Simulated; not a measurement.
## RbCl (Pm-3m): phonons against volume

Which modes of RbCl drive its thermal expansion? The starting cell is a computed one from a database.

Method: DFT LDA, scalar-relativistic, plane waves, PAW.

Most raw output is cut from this account.

**1. Starting point**

It takes space group Pm-3m (No. 221, cubic). The conventional cell has a = 3.936 Å, b = 3.936 Å, c = 3.936 Å, α = 90.00°, β = 90.00°, γ = 90.00°. Rb has 8 Cl at 3.41 Å nearest. Cl has 8 Rb at 3.41 Å nearest. Farther neighbours and most contacts between anions are not listed.

**2. Probe on a coarse mesh**

A cheap single point shows whether the cell is a metal or an insulator and how far it is from rest; that sets the k-mesh and the occupations of what follows.

input.yaml

```yaml
crystal:
  lattice:
    - [3.93597051, 0.0, 0.0]
    - [0.0, 3.93597051, 0.0]
    - [0.0, 0.0, 3.93597051]
  atoms:
    - { symbol: Rb, position: [0.0, 0.0, 0.0] }
    - { symbol: Cl, position: [0.5, 0.5, 0.5] }
kpoints:
  mp_grid: { grid: [4, 4, 4] }
hamiltonian:
  xc: lda
scf:
  occupations: { method: gaussian, width: 0.1 }
output:
  forces: true
  stress: true
  eigenvalues: true
```

The run is started by

```bash
> dft run input.yaml --threads 2 --pin off --max-ram 5120MiB --backend cpu --events-out ev --progress --plain --runs-dir out
```

Run time: 0.31 s. Hardware: 2 threads of AMD EPYC 9R45, shared host; peak memory 0.32 GiB; 0.43 s of CPU time.

A gap read on the k-mesh alone can miss the band edges.

This step gave:

* pressure: -2.323 GPa
* gap on the k-mesh: 4.522 eV
* volume per atom: 30.49 Å³

The start is under -2.3 GPa at this level and looks like an insulator or semiconductor on this mesh.

**3. Finding the static equilibrium**

The vibrations must be taken about the equilibrium of this functional, not about the starting cell, so the structure is relaxed.

input.yaml, the sections that differ from step 2:

```yaml
kpoints:
  mp_grid: { grid: [6, 6, 6] }
scf:
  occupations: { method: gaussian, width: 0.02 }
output:
  forces: true
  stress: true
  eigenvalues: true
  write_density: true
  write_potential: true
  elf: true
  volumetric_format: npy
relax:
  adjacent_minimum: "off"
  f_tol: 0.005
  max_steps: 80
  cell: { stress_tol: 0.05 }
# crystal, hamiltonian: as in step 2
```

The job ended after 2.2 s (2 threads; peak memory 0.34 GiB).

Relaxation path:

| step | energy less that of the first step (eV) | largest force component (eV/Å) | pressure (GPa) | volume (Å³) |
| --- | --- | --- | --- | --- |
| 1 | 0.0000 | 0.0000 | -2.34 | 60.98 |
| 2 | -0.0402 | 0.0000 | -1.38 | 57.57 |
| 3 | -0.0541 | 0.0000 | 0.49 | 53.28 |
| 4 | -0.0555 | 0.0000 | 0.01 | 54.21 |
| 5* | -0.0555 | 0.0000 | 0.01 | 54.21 |

Relaxation steps marked * repeat the geometry before them on a plane-wave basis chosen anew for their cell, so energy and pressure can jump there.

The run keeps the 48 symmetry operations that it works with, so distortions that break them were not tested.

| conventional cell, symmetrised | before | after | change |
| --- | --- | --- | --- |
| a (Å) | 3.936 | 3.785 | -3.8 % |
| b (Å) | 3.936 | 3.785 | -3.8 % |
| c (Å) | 3.936 | 3.785 | -3.8 % |
| volume (Å³/atom) | 30.49 | 27.11 | -11.1 % |

The relaxed structure:

```
Rb Cl
1.0
     3.78468    0.00000    0.00000
     0.00000    3.78468    0.00000
     0.00000    0.00000    3.78468
Rb Cl
1 1
Direct
  0.00000 0.00000 0.00000
  0.50000 0.50000 0.50000
```

This step gave:

```yaml
pressure: 0.007743 GPa
gap_on_the_k_mesh: 5.103 eV
volume_per_atom: 27.11 Å³
```

ELF in the ac plane at fractional y = 0.500, with atoms of Cl within 0.2 Å of it. It is the smooth field of the valence electrons, not physical close to the nuclei.

Values, 14 rows by 14 columns, each cell a mean:
```
0.01 0.01 0.01 0.03 0.06 0.11 0.14 0.15 0.13 0.09 0.05 0.02 0.01 0.01
0.01 0.01 0.03 0.11 0.25 0.39 0.48 0.50 0.46 0.36 0.21 0.07 0.02 0.01
0.01 0.03 0.10 0.33 0.56 0.70 0.76 0.77 0.75 0.68 0.52 0.24 0.07 0.02
0.02 0.07 0.28 0.62 0.78 0.84 0.86 0.86 0.86 0.83 0.75 0.52 0.21 0.05
0.04 0.13 0.45 0.75 0.84 0.86 0.84 0.83 0.85 0.86 0.83 0.68 0.36 0.09
0.05 0.19 0.55 0.80 0.86 0.83 0.68 0.59 0.74 0.85 0.86 0.75 0.46 0.13
0.05 0.21 0.59 0.82 0.86 0.79 0.49 0.31 0.59 0.83 0.86 0.77 0.50 0.15
0.05 0.20 0.57 0.81 0.86 0.82 0.61 0.49 0.68 0.84 0.86 0.76 0.48 0.14
0.04 0.15 0.49 0.77 0.85 0.86 0.82 0.79 0.83 0.86 0.84 0.70 0.39 0.11
0.03 0.09 0.32 0.65 0.79 0.85 0.86 0.86 0.86 0.84 0.78 0.56 0.25 0.06
0.02 0.04 0.15 0.43 0.65 0.77 0.81 0.82 0.80 0.75 0.62 0.33 0.11 0.03
0.01 0.02 0.04 0.15 0.32 0.49 0.57 0.59 0.55 0.45 0.28 0.10 0.03 0.01
0.01 0.01 0.02 0.04 0.09 0.15 0.20 0.21 0.19 0.13 0.07 0.03 0.01 0.01
0.01 0.01 0.01 0.02 0.03 0.04 0.05 0.05 0.05 0.04 0.02 0.01 0.01 0.01
```
Columns run along a (3.8 Å), rows up along c (3.8 Å). Atoms in or near the plane, at fractional coordinates: Cl at (0.50, 0.50).

Valence density in the ac plane at fractional y = 0.500, with atoms of Cl within 0.2 Å of it. It is the smooth field of the valence electrons, not physical close to the nuclei.

Values in e/Å³, 14 rows by 14 columns, each cell a mean:
```
0.0 0.0 0.0 0.0 0.0 0.1 0.1 0.1 0.1 0.0 0.0 0.0 0.0 0.0
0.0 0.0 0.0 0.1 0.1 0.1 0.1 0.1 0.1 0.1 0.1 0.0 0.0 0.0
0.0 0.0 0.0 0.1 0.2 0.2 0.3 0.4 0.3 0.2 0.1 0.1 0.0 0.0
0.0 0.0 0.1 0.2 0.3 0.6 0.9 0.9 0.8 0.5 0.3 0.1 0.1 0.0
0.0 0.1 0.1 0.3 0.6 1.1 1.6 1.6 1.5 1.0 0.5 0.2 0.1 0.0
0.0 0.1 0.2 0.4 0.9 1.6 1.5 1.2 1.6 1.5 0.8 0.3 0.1 0.1
0.0 0.1 0.2 0.5 1.1 1.7 0.9 0.3 1.2 1.6 0.9 0.4 0.1 0.1
0.0 0.1 0.2 0.5 1.0 1.7 1.3 0.9 1.5 1.6 0.9 0.3 0.1 0.1
0.0 0.1 0.1 0.3 0.7 1.3 1.7 1.7 1.6 1.1 0.6 0.2 0.1 0.1
0.0 0.0 0.1 0.2 0.4 0.7 1.0 1.1 0.9 0.6 0.3 0.2 0.1 0.0
0.0 0.0 0.1 0.1 0.2 0.3 0.5 0.5 0.4 0.3 0.2 0.1 0.1 0.0
0.0 0.0 0.0 0.1 0.1 0.1 0.2 0.2 0.2 0.1 0.1 0.0 0.0 0.0
0.0 0.0 0.0 0.0 0.0 0.1 0.1 0.1 0.1 0.1 0.0 0.0 0.0 0.0
0.0 0.0 0.0 0.0 0.0 0.0 0.0 0.0 0.0 0.0 0.0 0.0 0.0 0.0
```
Columns run along a (3.8 Å), rows up along c (3.8 Å). Atoms in or near the plane, at fractional coordinates: Cl at (0.50, 0.50).

Electrostatic potential energy in the ac plane at fractional y = 0.500, with atoms of Cl within 0.2 Å of it. With pseudopotentials it is smooth inside the atoms' cores, unlike the true potential.

Values in eV, 14 rows by 14 columns, each cell a mean:
```
  7   8   8   9   9  10  10  10  10  10   9   9   8   8
  8   8   8   9   9   9   9   9   9   9   9   9   8   8
  8   9   9   9   9   8   7   7   7   8   9   9   9   9
  9   9   9   9   7   2  -5  -7  -3   3   7   9   9   9
 10  10   9   7   2 -13 -27 -31 -24  -8   3   8   9  10
 10  10   9   5  -7 -30 -44 -46 -41 -24  -3   7   9  10
 10  10   9   4 -12 -37 -48 -48 -46 -31  -7   7   9  10
 10  10   9   5  -9 -33 -46 -48 -44 -27  -5   7   9  10
 10  10   9   7   0 -18 -33 -37 -30 -13   2   8   9  10
  9   9   9   8   6   0  -9 -12  -7   2   7   9   9   9
  9   9   9   9   8   7   5   4   5   7   9   9   9   9
  8   8   9   9   9   9   9   9   9   9   9   9   8   8
  8   8   8   9   9  10  10  10  10  10   9   9   8   8
  7   8   8   9   9  10  10  10  10  10   9   8   8   7
```
Columns run along a (3.8 Å; values clipped at the 3rd and 97th percentile), rows up along c (3.8 Å). Atoms in or near the plane, at fractional coordinates: Cl at (0.50, 0.50).

The relaxation ends with a pressure of 0.01 GPa.

**4. A second relaxation**

The relaxation is run once more from where the first one ended, as the script does after a large change of volume or of the gap, with mesh and occupations reviewed.

Changes to input.yaml since step 3:

```diff
@@ -2,5 +2,5 @@
   lattice:
-    - [3.93597051, 0.0, 0.0]
-    - [0.0, 3.93597051, 0.0]
-    - [0.0, 0.0, 3.93597051]
+    - [3.7846844437, 0.0, 0.0]
+    - [0.0, 3.7846844437, 0.0]
+    - [0.0, 0.0, 3.7846844437]
   atoms:
```

The job ended after 2.5 s (2 threads; peak memory 0.36 GiB).

Little changed from the start: no atom moved by 0.005 Å and no cell edge by 0.1 %.

Numbers from this step:

```yaml
pressure: 0.007742 GPa
```

Valence density in the ac plane at fractional y = 0.000, with atoms of Rb within 0.2 Å of it. It is the smooth field of the valence electrons, not physical close to the nuclei.

Ten even steps from '_' (0.0 e/Å³) to '@' (2.0 e/Å³), each cell a mean:
```
%%@@%%==..__________..++@@@@
@@@@**::..__________..--##@@
++==::..______________..--==
....____________________....
____________________________
____________________________
____________________________
____________________________
..__________________________
==--::________________..::--
%%##++::______________--++##
@@@@%%==..__________..++@@@@
++%%@@++..__________::**@@%%
```
Columns run along a (3.8 Å), rows up along c (3.8 Å). Atoms in or near the plane, at fractional coordinates: Rb at (0.00, 0.00).

ELF in the ac plane at fractional y = 0.000, with atoms of Rb within 0.2 Å of it. It is the smooth field of the valence electrons, not physical close to the nuclei.

Ten even steps from '_' (0.01) to '@' (0.87), each cell a mean:
```
::**@@@@%%--______==%%@@%%++
%%@@@@@@**..______::##@@@@@@
@@@@@@**::__________--##@@@@
%%##++::______________--**%%
--::..__________________..::
____________________________
____________________________
....______________________..
##**--..______________::==**
@@@@%%++..__________::**@@@@
@@@@@@%%++..______..++@@@@@@
==##@@@@##::______==%%@@@@**
__--%%@@%%--______++@@@@%%::
```
Columns run along a (3.8 Å), rows up along c (3.8 Å). Atoms in or near the plane, at fractional coordinates: Rb at (0.00, 0.00).

Electrostatic potential energy in the ac plane at fractional y = 0.000, with atoms of Rb within 0.2 Å of it. With pseudopotentials it is smooth inside the atoms' cores, unlike the true potential.

Ten even steps from '_' (-113 eV) to '@' (10 eV), each cell a mean:
```
__..==%%@@@@@@@@@@@@@@##--__
::==**%%@@@@@@@@@@@@@@%%**--
##%%%%@@@@@@@@@@@@@@@@@@%%##
@@@@@@@@@@@@@@@@@@@@@@@@@@@@
@@@@@@@@@@@@@@@@@@@@@@@@@@@@
@@@@@@@@@@@@@@@@@@@@@@@@@@@@
@@@@@@@@@@@@@@@@@@@@@@@@@@@@
@@@@@@@@@@@@@@@@@@@@@@@@@@@@
@@@@@@@@@@@@@@@@@@@@@@@@@@@@
%%%%@@@@@@@@@@@@@@@@@@@@%%%%
==**##@@@@@@@@@@@@@@@@%%##++
__..++%%@@@@@@@@@@@@@@##==..
____--##@@@@@@@@@@@@@@**::__
```
Columns run along a (3.8 Å; values clipped at the 3rd and 97th percentile), rows up along c (3.8 Å). Atoms in or near the plane, at fractional coordinates: Rb at (0.00, 0.00).

**5. Relaxing to small residual forces and stress**

The relaxation is repeated with tighter thresholds on force and stress, since phonons are sensitive to what is left; a change of mesh or smearing in the input moves the cell too.

input.yaml, the sections that differ from step 4:

```yaml
kpoints:
  mp_grid: { grid: [8, 8, 8] }
scf:
  occupations: { method: fixed }
relax:
  adjacent_minimum: "off"
  f_tol: 0.001
  max_steps: 60
  cell: { stress_tol: 0.01 }
# crystal, hamiltonian, output: as in step 4
```

Wall time 2.1 s (2 threads); peak memory 0.36 GiB.

Little changed from the start: no atom moved by 0.005 Å and no cell edge by 0.1 %.

This step gave:

```
pressure : 0.007159 GPa
```

Electrostatic potential energy in the ac plane at fractional y = 0.000, with atoms of Rb within 0.2 Å of it. With pseudopotentials it is smooth inside the atoms' cores, unlike the true potential.

Values in eV, 13 rows by 14 columns, each cell a mean:
```
-113 -100  -56  -12    0    5    7    7    7    4   -1  -22  -69 -105
 -79  -59  -27   -4    3    6    8    8    7    6    2  -10  -35  -66
 -19  -13   -4    2    6    7    8    9    8    7    5    0   -6  -15
   0    1    3    6    7    8    9    9    9    8    7    5    3    0
   5    6    7    8    9    9   10   10   10    9    8    7    6    6
   7    7    8    9    9   10   10   10   10   10    9    8    8    7
   7    7    8    9    9   10   10   10   10   10    9    8    8    7
   6    6    7    8    9    9   10   10   10    9    9    8    7    6
   2    3    5    7    8    9    9    9    9    9    8    6    4    3
 -11   -8   -2    3    6    8    9    9    8    7    6    2   -3   -9
 -53  -39  -17   -2    4    7    8    8    8    6    3   -5  -22  -43
-112  -93  -49  -10    1    5    7    8    7    5    0  -19  -61 -100
-113 -112  -68  -16    0    5    7    7    7    4   -2  -28  -83 -113
```
Columns run along a (3.8 Å; values clipped at the 3rd and 97th percentile), rows up along c (3.8 Å). Atoms in or near the plane, at fractional coordinates: Rb at (0.00, 0.00).

Valence density in the ac plane at fractional y = 0.000, with atoms of Rb within 0.2 Å of it. It is the smooth field of the valence electrons, not physical close to the nuclei.

Ten even steps from '0' (0.0 e/Å³) to '9' (2.0 e/Å³), each cell a mean:
```
89841000001599
99621000001379
54210000000134
11000000000011
00000000000000
00000000000000
00000000000000
00000000000000
10000000000000
43200000000123
87520000000357
99841000001599
58951000002698
```
Columns run along a (3.8 Å), rows up along c (3.8 Å). Atoms in or near the plane, at fractional coordinates: Rb at (0.00, 0.00).

ELF in the ac plane at fractional y = 0.000, with atoms of Rb within 0.2 Å of it. It is the smooth field of the valence electrons, not physical close to the nuclei.

Ten even steps from '_' (0.01) to '@' (0.87), each cell a mean:
```
::**@@@@%%--______==%%@@%%++
%%@@@@@@**..______::##@@@@@@
@@@@@@**::__________--##@@@@
%%##++::______________--**%%
--::..__________________..::
____________________________
____________________________
....______________________..
##**--..______________::==**
@@@@%%++..__________::**@@@@
@@@@@@%%++..______..++@@@@@@
==##@@@@##::______==%%@@@@**
__--%%@@%%--______++@@@@%%::
```
Columns run along a (3.8 Å), rows up along c (3.8 Å). Atoms in or near the plane, at fractional coordinates: Rb at (0.00, 0.00).

The residual pressure is 0.0072 GPa, small enough for phonons.

**6. Phonons, V/V0 1**

Phonons at this volume give one point of F(V, T); meshes stay fixed along the series.

input.yaml, the sections that differ from step 5:

```yaml
output:
  eigenvalues: true
phonons:
  method: dfpt
  dielectric: true
  rigid_motions: translations
  qmesh: [4, 4, 4]
  temperatures: { t_max: 1000, t_step: 50 }
  qpath:
    path:
      - [[0.0, 0.0, 0.0], [0.0, 0.5, 0.0], [0.5, 0.5, 0.0], [0.0, 0.0, 0.0], [0.5, 0.5, 0.5], [0.0, 0.5, 0.0]]
      - [[0.5, 0.5, 0.5], [0.5, 0.5, 0.0]]
    npoints: 10
# crystal, kpoints, hamiltonian, scf: as in step 5
# relax: removed
```

Run time: 2 min. Hardware: 2 threads; peak memory 0.82 GiB.

This step gave:

```yaml
gamma_frequencies: 0, 0, 0, 120.1, 120.1, 120.1 cm⁻¹ (negative: imaginary)
lowest_frequency_on_the_path: 0 cm⁻¹
zero_point_energy: 0.03820 eV/cell
point_group: m-3m
highest_frequency: 182.8 cm⁻¹
debye_temperature_from_the_second_moment: 202 K
```

LO-TO term included. The phonon branches at the labelled points (cm⁻¹):

| point | branch 1 | branch 2 | branch 3 | branch 4 | branch 5 | branch 6 |
| --- | --- | --- | --- | --- | --- | --- |
| Γ | 0 | 0 | 0 | 120 | 120 | 183 |
| halfway | 40 | 40 | 76 | 114 | 114 | 177 |
| X | 60 | 60 | 105 | 105 | 113 | 168 |
| halfway | 58 | 74 | 95 | 100 | 132 | 157 |
| M | 55 | 79 | 79 | 96 | 149 | 149 |
| halfway | 48 | 59 | 89 | 108 | 136 | 157 |
| Γ | 0 | 0 | 0 | 120 | 120 | 183 |
| halfway | 67 | 67 | 88 | 132 | 132 | 144 |
| R | 86 | 86 | 86 | 144 | 144 | 144 |
| halfway | 73 | 74 | 89 | 127 | 129 | 151 |
| X | 60 | 60 | 105 | 105 | 113 | 168 |
| jump to R | 86 | 86 | 86 | 144 | 144 | 144 |
| halfway | 73 | 83 | 83 | 125 | 146 | 146 |
| M | 55 | 79 | 79 | 96 | 149 | 149 |

Tetrahedra on 16 16 16, mean over bins of 2 cm⁻¹. The phonon density of states by wavenumber; read off at these points:

| wavenumber (cm⁻¹) | phonon density of states (1/cm⁻¹/cell) |
| --- | --- |
| 1.0 | 0 |
| 5.0 | 7.0e-5 |
| 11.0 | 4.1e-4 |
| 15.0 | 9.6e-4 |
| 21.0 | 0.00216 |
| 25.0 | 0.00337 |
| 31.0 | 0.00554 |
| 35.0 | 0.00759 |
| 41.0 | 0.0118 |
| 45.0 | 0.0161 |
| 51.0 | 0.0266 |
| 55.0 | 0.0457 |
| 57.0 | 0.0785 |
| 61.0 | 0.0686 |
| 65.0 | 0.0552 |
| 69.0 | 0.0544 |
| 75.0 | 0.0572 |
| 79.0 | 0.0625 |
| 85.0 | 0.0864 |
| 89.0 | 0.0524 |
| 95.0 | 0.0376 |
| 99.0 | 0.0328 |
| 105.0 | 0.0426 |
| 109.0 | 0.0413 |
| 115.0 | 0.0514 |
| 119.0 | 0.0539 |
| 123.0 | 0.0448 |
| 129.0 | 0.0435 |
| 133.0 | 0.0406 |
| 139.0 | 0.0397 |
| 143.0 | 0.0516 |
| 145.0 | 0.0743 |
| 149.0 | 0.0725 |
| 153.0 | 0.0378 |
| 159.0 | 0.0266 |
| 163.0 | 0.0232 |
| 169.0 | 0.0147 |
| 173.0 | 0.0092 |
| 179.0 | 0.00451 |
| 183.0 | 7.0e-5 |

Harmonic. Thermo, by row:

| T (K) | F_vib (meV/atom) | S (J/mol-atom/K) | C_V (J/mol-atom/K) |
| --- | --- | --- | --- |
| 0 | 19.1 | 0 | 0 |
| 50 | 17.88 | 7.411 | 13.03 |
| 100 | 10.83 | 19.33 | 20.6 |
| 150 | -1.6 | 28.18 | 22.84 |
| 200 | -18.02 | 34.89 | 23.72 |
| 250 | -37.53 | 40.23 | 24.15 |
| 300 | -59.56 | 44.66 | 24.38 |
| 350 | -83.7 | 48.43 | 24.53 |
| 400 | -109.7 | 51.71 | 24.62 |
| 450 | -137.2 | 54.62 | 24.69 |
| 500 | -166.2 | 57.22 | 24.74 |
| 550 | -196.5 | 59.58 | 24.77 |
| 600 | -227.9 | 61.74 | 24.8 |
| 650 | -260.4 | 63.72 | 24.82 |
| 700 | -294 | 65.56 | 24.84 |
| 750 | -328.4 | 67.28 | 24.85 |
| 800 | -363.7 | 68.88 | 24.86 |
| 850 | -399.8 | 70.39 | 24.87 |
| 900 | -436.6 | 71.81 | 24.88 |
| 950 | -474.2 | 73.16 | 24.88 |
| 1000 | -512.4 | 74.43 | 24.89 |

The modes has structure finer than the step of the table below, so its rows give means over 5 cm⁻¹, whole bins alone (the curve runs from -10 to 198 cm⁻¹). Peaks (cm⁻¹: height): Cl 119.4: 0.0454, 146.9: 0.0688; Rb 58.0: 0.0665, 84.1: 0.0623.

Phonopy on the run's constants, 15x15x15 mesh, Gaussian sigma 2.0 cm⁻¹. Modes against wavenumber; means over each step; values in 1/cm⁻¹/cell:

| wavenumber (cm⁻¹) | Cl | Rb |
| --- | --- | --- |
| -5 | 5.3e-6 | 1.6e-5 |
| 0 | 4.1e-5 | 9.2e-5 |
| 5 | 1.9e-5 | 4.0e-5 |
| 10 | 1.6e-4 | 3.9e-4 |
| 15 | 2.8e-4 | 7.0e-4 |
| 20 | 6.0e-4 | 0.00156 |
| 25 | 9.6e-4 | 0.00263 |
| 30 | 0.00136 | 0.00394 |
| 35 | 0.00195 | 0.00621 |
| 40 | 0.00219 | 0.00788 |
| 45 | 0.00349 | 0.0141 |
| 50 | 0.00407 | 0.0221 |
| 55 | 0.00444 | 0.0464 |
| 60 | 0.00410 | 0.0628 |
| 65 | 0.00382 | 0.0527 |
| 70 | 0.00381 | 0.0513 |
| 75 | 0.00380 | 0.0531 |
| 80 | 0.00441 | 0.0557 |
| 85 | 0.00429 | 0.0591 |
| 90 | 0.00334 | 0.0451 |
| 95 | 0.00745 | 0.0365 |
| 100 | 0.0212 | 0.0143 |
| 105 | 0.0344 | 0.00747 |
| 110 | 0.0404 | 0.00585 |
| 115 | 0.0402 | 0.00811 |
| 120 | 0.0431 | 0.00730 |
| 125 | 0.0371 | 0.00594 |
| 130 | 0.0372 | 0.00434 |
| 135 | 0.0364 | 0.00375 |
| 140 | 0.0421 | 0.00335 |
| 145 | 0.0623 | 0.00398 |
| 150 | 0.0544 | 0.00321 |
| 155 | 0.0319 | 0.00161 |
| 160 | 0.0245 | 0.00166 |
| 165 | 0.0191 | 0.00188 |
| 170 | 0.0118 | 0.00202 |
| 175 | 0.00620 | 0.00171 |
| 180 | 0.00278 | 9.7e-4 |
| 185 | 3.6e-4 | 1.4e-4 |
| 190 | 1.2e-6 | 1.2e-6 |

Born charge (rows field, columns displacement) (e), principal values of the symmetric part by kind of site:

| atom | atoms with these values | low | middle | high | mean |
| --- | --- | --- | --- | --- | --- |
| Rb1 | 1 | 1.23 | 1.23 | 1.23 | 1.23 |
| Cl2 | 1 | -1.23 | -1.23 | -1.23 | -1.23 |

In full for Cl2:

```
-1.23  0.00  0.00
 0.00 -1.23  0.00
 0.00  0.00 -1.23
```

ε∞:

```
2.90 0.00 0.00
0.00 2.90 0.00
0.00 0.00 2.90
```

No LO-TO term. The modes at Γ (shares of kinetic energy by element, %):

| mode | frequency (cm⁻¹) | symmetry | Rb % | Cl % |
| --- | --- | --- | --- | --- |
| 1 | 0.0 | T1u | 71 | 29 |
| 2 | 0.0 | T1u | 71 | 29 |
| 3 | 0.0 | T1u | 71 | 29 |
| 4 | 120.1 | T1u | 29 | 71 |
| 5 | 120.1 | T1u | 29 | 71 |
| 6 | 120.1 | T1u | 29 | 71 |

Displacements in mode 6 (120.1 cm⁻¹), the largest set to 1:
```
Rb1  0.00 -0.06 -0.41
Cl2  0.00  0.15  1.00
```

No mode is imaginary beyond numerical noise at the solved wavevectors.

**7. A cell at another volume, V/V0 1.015**

Symmetry fixes every atom, so a single point at the scaled cell gives the energy and pressure of this member.

The cell differs from the one that the last finished run ended in (a 3.785 → 3.804 Å, b 3.785 → 3.804 Å, c 3.785 → 3.804 Å).

input.yaml, the sections that differ from step 6:

```yaml
crystal:
  lattice:
    - [3.8035140295, 0.0, 0.0]
    - [0.0, 3.8035140295, 0.0]
    - [0.0, 0.0, 3.8035140295]
  atoms:
    - { symbol: Rb, position: [0.0, 0.0, 0.0] }
    - { symbol: Cl, position: [0.5, 0.5, 0.5] }
output:
  forces: true
  stress: true
  eigenvalues: true
# kpoints, hamiltonian, scf: as in step 6
# phonons: removed
```

Wall time 1 s (2 threads); peak memory 0.34 GiB.

This step gave:

```yaml
pressure: -0.3783 GPa
gap_on_the_k_mesh: 5.023 eV
volume_per_atom: 27.51 Å³
```

At this level the gap is 5.02 eV on the k-mesh of the self-consistent run, which can miss the band edges.

[end of part 1 of 2]

[Logs are printed without paths, hosts, clocks, repeated set-up lines and the standing remarks that a program may print on its own settings, such as how far it seeks lower states.]

[Hosts, paths, dates, database ids (printed as entryN), source tags and the programs' standing remarks are cut or masked in the printed files.]

[A step with changed settings may run another functional than the one named; its input shows which.]

[Of the runs on displaced cells, only some may be shown.]
